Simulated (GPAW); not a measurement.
# LiBr (Fm-3m): changed settings of a GW run in GPAW, part 2 of 2

A base run on LiBr (Fm-3m), then changed inputs.

GPAW 26.7.0; PBE and many-body steps on it, plane waves. Known limits of the many-body steps: not at the basis limit; no spin-orbit coupling.

So far. Step 4 (Wider window of levels): Against G0W0 in GPAW (6×6×6 mesh, 218 bands, screening to 175 eV, Godby-Needs plasmon pole), the gap moves by +0.000 eV. Step 6 (Treatment of q = 0): Against G0W0 in GPAW (6×6×6 mesh, 218 bands, screening to 175 eV, Godby-Needs plasmon pole), the gap moves by +0.136 eV.

### 7. More bands than the file holds

Level of this step: G0W0 on PBE, plane waves, PAW (GPAW).

Contents of run.py:

```python
import json
import numpy as np
from gpaw.mpi import world
from gpaw.response.g0w0 import G0W0

gw = G0W0('full.gpw',
    filename='gw',
    kpts=[0],
    bands=(2, 6),
    ecut=175,
    nbands=684,
    integrate_gamma='WS',
    ppa=True)
gw.calculate()
res = {mode: {k: v for k, v in r.items() if k != 'sigma_eskwn'}
       for mode, r in gw.all_results.items()}

if world.rank == 0:
    with open('result.json', 'w') as f:
        json.dump(res, f, default=lambda x: x.tolist())
```

Command:

```
mpirun -n 4 gpaw python run.py
```

Numbers of over 12 decimals in the logs are rounded to 6 here.

The log of the run:

```text
Using integrator: PointIntegrator
FrequencyGridDescriptor(from 0.000+0.000j to 0.000+27.211j eV, 2 points)
Nonperiodic BCs:  [False False False]
Using integrator: PointIntegrator
FrequencyGridDescriptor(from 0.000+0.000j to 0.000+27.211j eV, 2 points)
Nonperiodic BCs:  [False False False]
  ___  _ _ _
 |   || | | |
 | | || | | |
 |__ ||_____|
 |___|

BZ k-points: Symmetries present (total): 48

  [... matrices ...]
216 k-points: 6 x 6 x 6 Monkhorst-Pack grid + [1/12,1/12,1/12]
16 k-points in the irreducible part of the Brillouin zone
       k-points in crystal coordinates                weights
   0:     0.00000000    0.00000000    0.00000000          1/216
   1:     0.16666667    0.16666667    0.00000000          6/216
   2:     0.16666667    0.16666667    0.16666667          8/216
[...]
9:     0.50000000    0.33333333   -0.16666667         12/216
          ...
  15:     0.50000000    0.50000000    0.50000000          4/216

Distributing spins, k-points and bands (1 x 1 x 4) over 4 processes
Number of blocks: 1

Quasi particle states:
k-points (IBZ indices): [0]
Band range: (2, 6)
  [... matrices ...]
Computational parameters:
Plane wave cut-off: 175 eV
Number of bands: 684
Coulomb cutoff: None
Broadening: 0.1 eV

fxc modes: GW
Kernel: RPA
Using Godby-Needs plasmon-pole approximation:
  Fitting energy: i*E0, E0 = 1.000 Hartree
Summing all q:

Calculating screened Coulomb potential
No Coulomb truncation
FrequencyGridDescriptor(from 0.000+0.000j to 0.000+27.211j eV, 2 points)
Removing empty qpoint cache files...

Calculating chi0 body with:
    Ground state adapter containing:
    Number of spins: 1
    Number of kpoints: 216
    Number of irreducible kpoints: 16
    Number of completely occupied states: 4
    Number of partially occupied states: 4
    Occupied states memory: 0.84375 M / cpu

    Linear response parametrization:
    q_c: [1.3877787807814457e-17, 1.3877787807814457e-17, 1.3877787807814457e-17]
    Number of frequency points: 2
    Planewave cutoff: 175.0
    Number of bands: 684
    Number of planewaves: 229
    Broadening (eta): 1e-06
    comm.size: 4
    kncomm.size: 4
    blockcomm.size: 1

    Memory estimate of potentially large arrays:
        chi0_wGG: 1.600372 M / cpu
Integrating chi0 body.

Symmetries of q_c:
    Direct symmetries (Uq -> q): 48
    Indirect symmetries (TUq -> q): 0
In total 48 allowed symmetries.

  [... matrices ...]
16 groups of equivalent kpoints. 92.592593% reduction.

Integral kind: response function

--- the script ended with ---
AssertionError: Increase GS-nbands or decrease chi0-nbands!
```

Run time: 13 s. Hardware: 4 MPI ranks of Intel Xeon 6975P-C (Granite Rapids), shared host; peak memory 0.82 GiB.

The run stopped with an error after 13 s.

The program's words: AssertionError: Increase GS-nbands or decrease chi0-nbands!

The fault put into this input: more bands than the file holds.

### 8. Response cutoff of 2 eV

run.py: that of step 7 with these lines changed.

```diff
@@ -9,4 +9,4 @@
     bands=(2, 6),
-    ecut=175,
-    nbands=684,
+    ecut=2,
+    nbands=24,
     integrate_gamma='WS',
```

Command:

```
mpirun -n 4 gpaw python run.py
```

The log of the run:

```text
Using integrator: PointIntegrator
FrequencyGridDescriptor(from 0.000+0.000j to 0.000+27.211j eV, 2 points)
Nonperiodic BCs:  [False False False]
Using integrator: PointIntegrator
FrequencyGridDescriptor(from 0.000+0.000j to 0.000+27.211j eV, 2 points)
Nonperiodic BCs:  [False False False]
  ___  _ _ _
 |   || | | |
 | | || | | |
 |__ ||_____|
 |___|

BZ k-points: Symmetries present (total): 48

  [... matrices ...]
216 k-points: 6 x 6 x 6 Monkhorst-Pack grid + [1/12,1/12,1/12]
16 k-points in the irreducible part of the Brillouin zone
       k-points in crystal coordinates                weights
   0:     0.00000000    0.00000000    0.00000000          1/216
   1:     0.16666667    0.16666667    0.00000000          6/216
   2:     0.16666667    0.16666667    0.16666667          8/216
[...]
9:     0.50000000    0.33333333   -0.16666667         12/216
          ...
  15:     0.50000000    0.50000000    0.50000000          4/216

Distributing spins, k-points and bands (1 x 1 x 4) over 4 processes
Number of blocks: 1

Quasi particle states:
k-points (IBZ indices): [0]
Band range: (2, 6)
  [... matrices ...]
Computational parameters:
Plane wave cut-off: 2 eV
Number of bands: 24
Coulomb cutoff: None
Broadening: 0.1 eV

fxc modes: GW
Kernel: RPA
Using Godby-Needs plasmon-pole approximation:
  Fitting energy: i*E0, E0 = 1.000 Hartree
Summing all q:

Calculating screened Coulomb potential
No Coulomb truncation
FrequencyGridDescriptor(from 0.000+0.000j to 0.000+27.211j eV, 2 points)
Removing empty qpoint cache files...

Calculating chi0 body with:
    Ground state adapter containing:
    Number of spins: 1
    Number of kpoints: 216
    Number of irreducible kpoints: 16
    Number of completely occupied states: 4
    Number of partially occupied states: 4
    Occupied states memory: 0.84375 M / cpu

    Linear response parametrization:
    q_c: [1.3877787807814457e-17, 1.3877787807814457e-17, 1.3877787807814457e-17]
    Number of frequency points: 2
    Planewave cutoff: 2.0
    Number of bands: 24
    Number of planewaves: 1
    Broadening (eta): 1e-06
    comm.size: 4
    kncomm.size: 4
    blockcomm.size: 1

    Memory estimate of potentially large arrays:
        chi0_wGG: 3.0517578125e-05 M / cpu
Integrating chi0 body.

Symmetries of q_c:
    Direct symmetries (Uq -> q): 48
    Indirect symmetries (TUq -> q): 0
In total 48 allowed symmetries.

  [... matrices ...]
16 groups of equivalent kpoints. 92.592593% reduction.

Integral kind: response function
Integrating chi0 head and wings.

Symmetries of q_c:
    Direct symmetries (Uq -> q): 48
    Indirect symmetries (TUq -> q): 0
In total 48 allowed symmetries.

  [... matrices ...]
16 groups of equivalent kpoints. 92.592593% reduction.

Integral kind: response function wings

Calculating chi0 body with:
    Ground state adapter containing:
    Number of spins: 1
    Number of kpoints: 216
    Number of irreducible kpoints: 16
    Number of completely occupied states: 4
    Number of partially occupied states: 4
    Occupied states memory: 0.84375 M / cpu

    Linear response parametrization:
    q_c: [0.166667, 0.166667, 1.3877787807814457e-17]
    Number of frequency points: 2
    Planewave cutoff: 2.0
    Number of bands: 24
    Number of planewaves: 1
    Broadening (eta): 1e-06
    comm.size: 4
    kncomm.size: 4
    blockcomm.size: 1

    Memory estimate of potentially large arrays:
        chi0_wGG: 3.0517578125e-05 M / cpu
Integrating chi0 body.

Symmetries of q_c:
    Direct symmetries (Uq -> q): 8
    Indirect symmetries (TUq -> q): 0
In total 8 allowed symmetries.

  [... matrices ...]
48 groups of equivalent kpoints. 77.777778% reduction.

Integral kind: response function

[... 3 further calls ...]

--- the script ended with ---
ValueError: zero-size array to reduction operation maximum which has no identity
```

Elapsed: 15 s, on 4 MPI ranks; peak memory 0.86 GiB.

The run stopped with an error after 15 s.

The program's words: ValueError: zero-size array to reduction operation maximum which has no identity

The fault put into this input: response cutoff of 2 eV.

### 9. Side by side

Times are wall times on 4 MPI ranks of Intel Xeon 6975P-C (Granite Rapids), shared host, good to a factor of about two.

```tsv
run	mesh	bands	screening cutoff (eV)	DFT gap (eV)	gap on the mesh (eV)	direct (eV)	time
base	6×6×6	218	175	4.936	7.165	7.165	2.3 min
fit frequency of the plasmon pole	6×6×6	218	175	4.936	7.082	7.082	2.3 min
wider window of levels	6×6×6	218	175	4.936	7.165	7.165	3.2 min
low response cutoff	6×6×6	218	10	4.936	6.997	6.997	78 s
treatment of q = 0	6×6×6	218	175	4.936	7.300	7.300	2.3 min
```

### 10. What came out

```yaml
base: 7.165 eV
fit_frequency_of_the_plasmon_pole: 7.082 eV
wider_window_of_levels: 7.165 eV
low_response_cutoff: 6.997 eV
treatment_of_q_0: 7.300 eV
known_limits: not at the basis limit; no spin-orbit coupling
```

In words: Fit frequency of the plasmon pole: −0.082 eV against base (keys changed: E0). Wider window of levels: no change against base (keys changed: bands). Low response cutoff: −0.167 eV against base (keys changed: ecut_chi). Treatment of q = 0: +0.136 eV against base (keys changed: integrate_gamma). Bands and cutoff are finite, so the gap is not at the basis limit. The miss can reach some tenths of an eV and take either sign; the mesh is an error of its own. These stock PAW sets were not made for GW; the filled d or f shell of Br lies in the frozen core, which bears on start and correction. In the G0W0 runs levels were corrected at 1 k point alone, so a gap called «on the mesh» is the least over those, and an edge elsewhere would be missed. The many-body steps are scalar-relativistic: spin-orbit coupling is not in them.

[Paths, hosts, dates, memory and timing lines, banners, echoed tables and standing remarks are left out of the program output.]

[Logs are printed without paths, hosts, clocks, repeated set-up lines and the standing remarks that a program may print on its own settings, such as how far it seeks lower states.]

[Runs of the session that timed out or met a known fault of the program may be left out.]

[Hosts, paths, dates, database ids (printed as entryN), source tags and the programs' standing remarks are cut or masked in the printed files.]
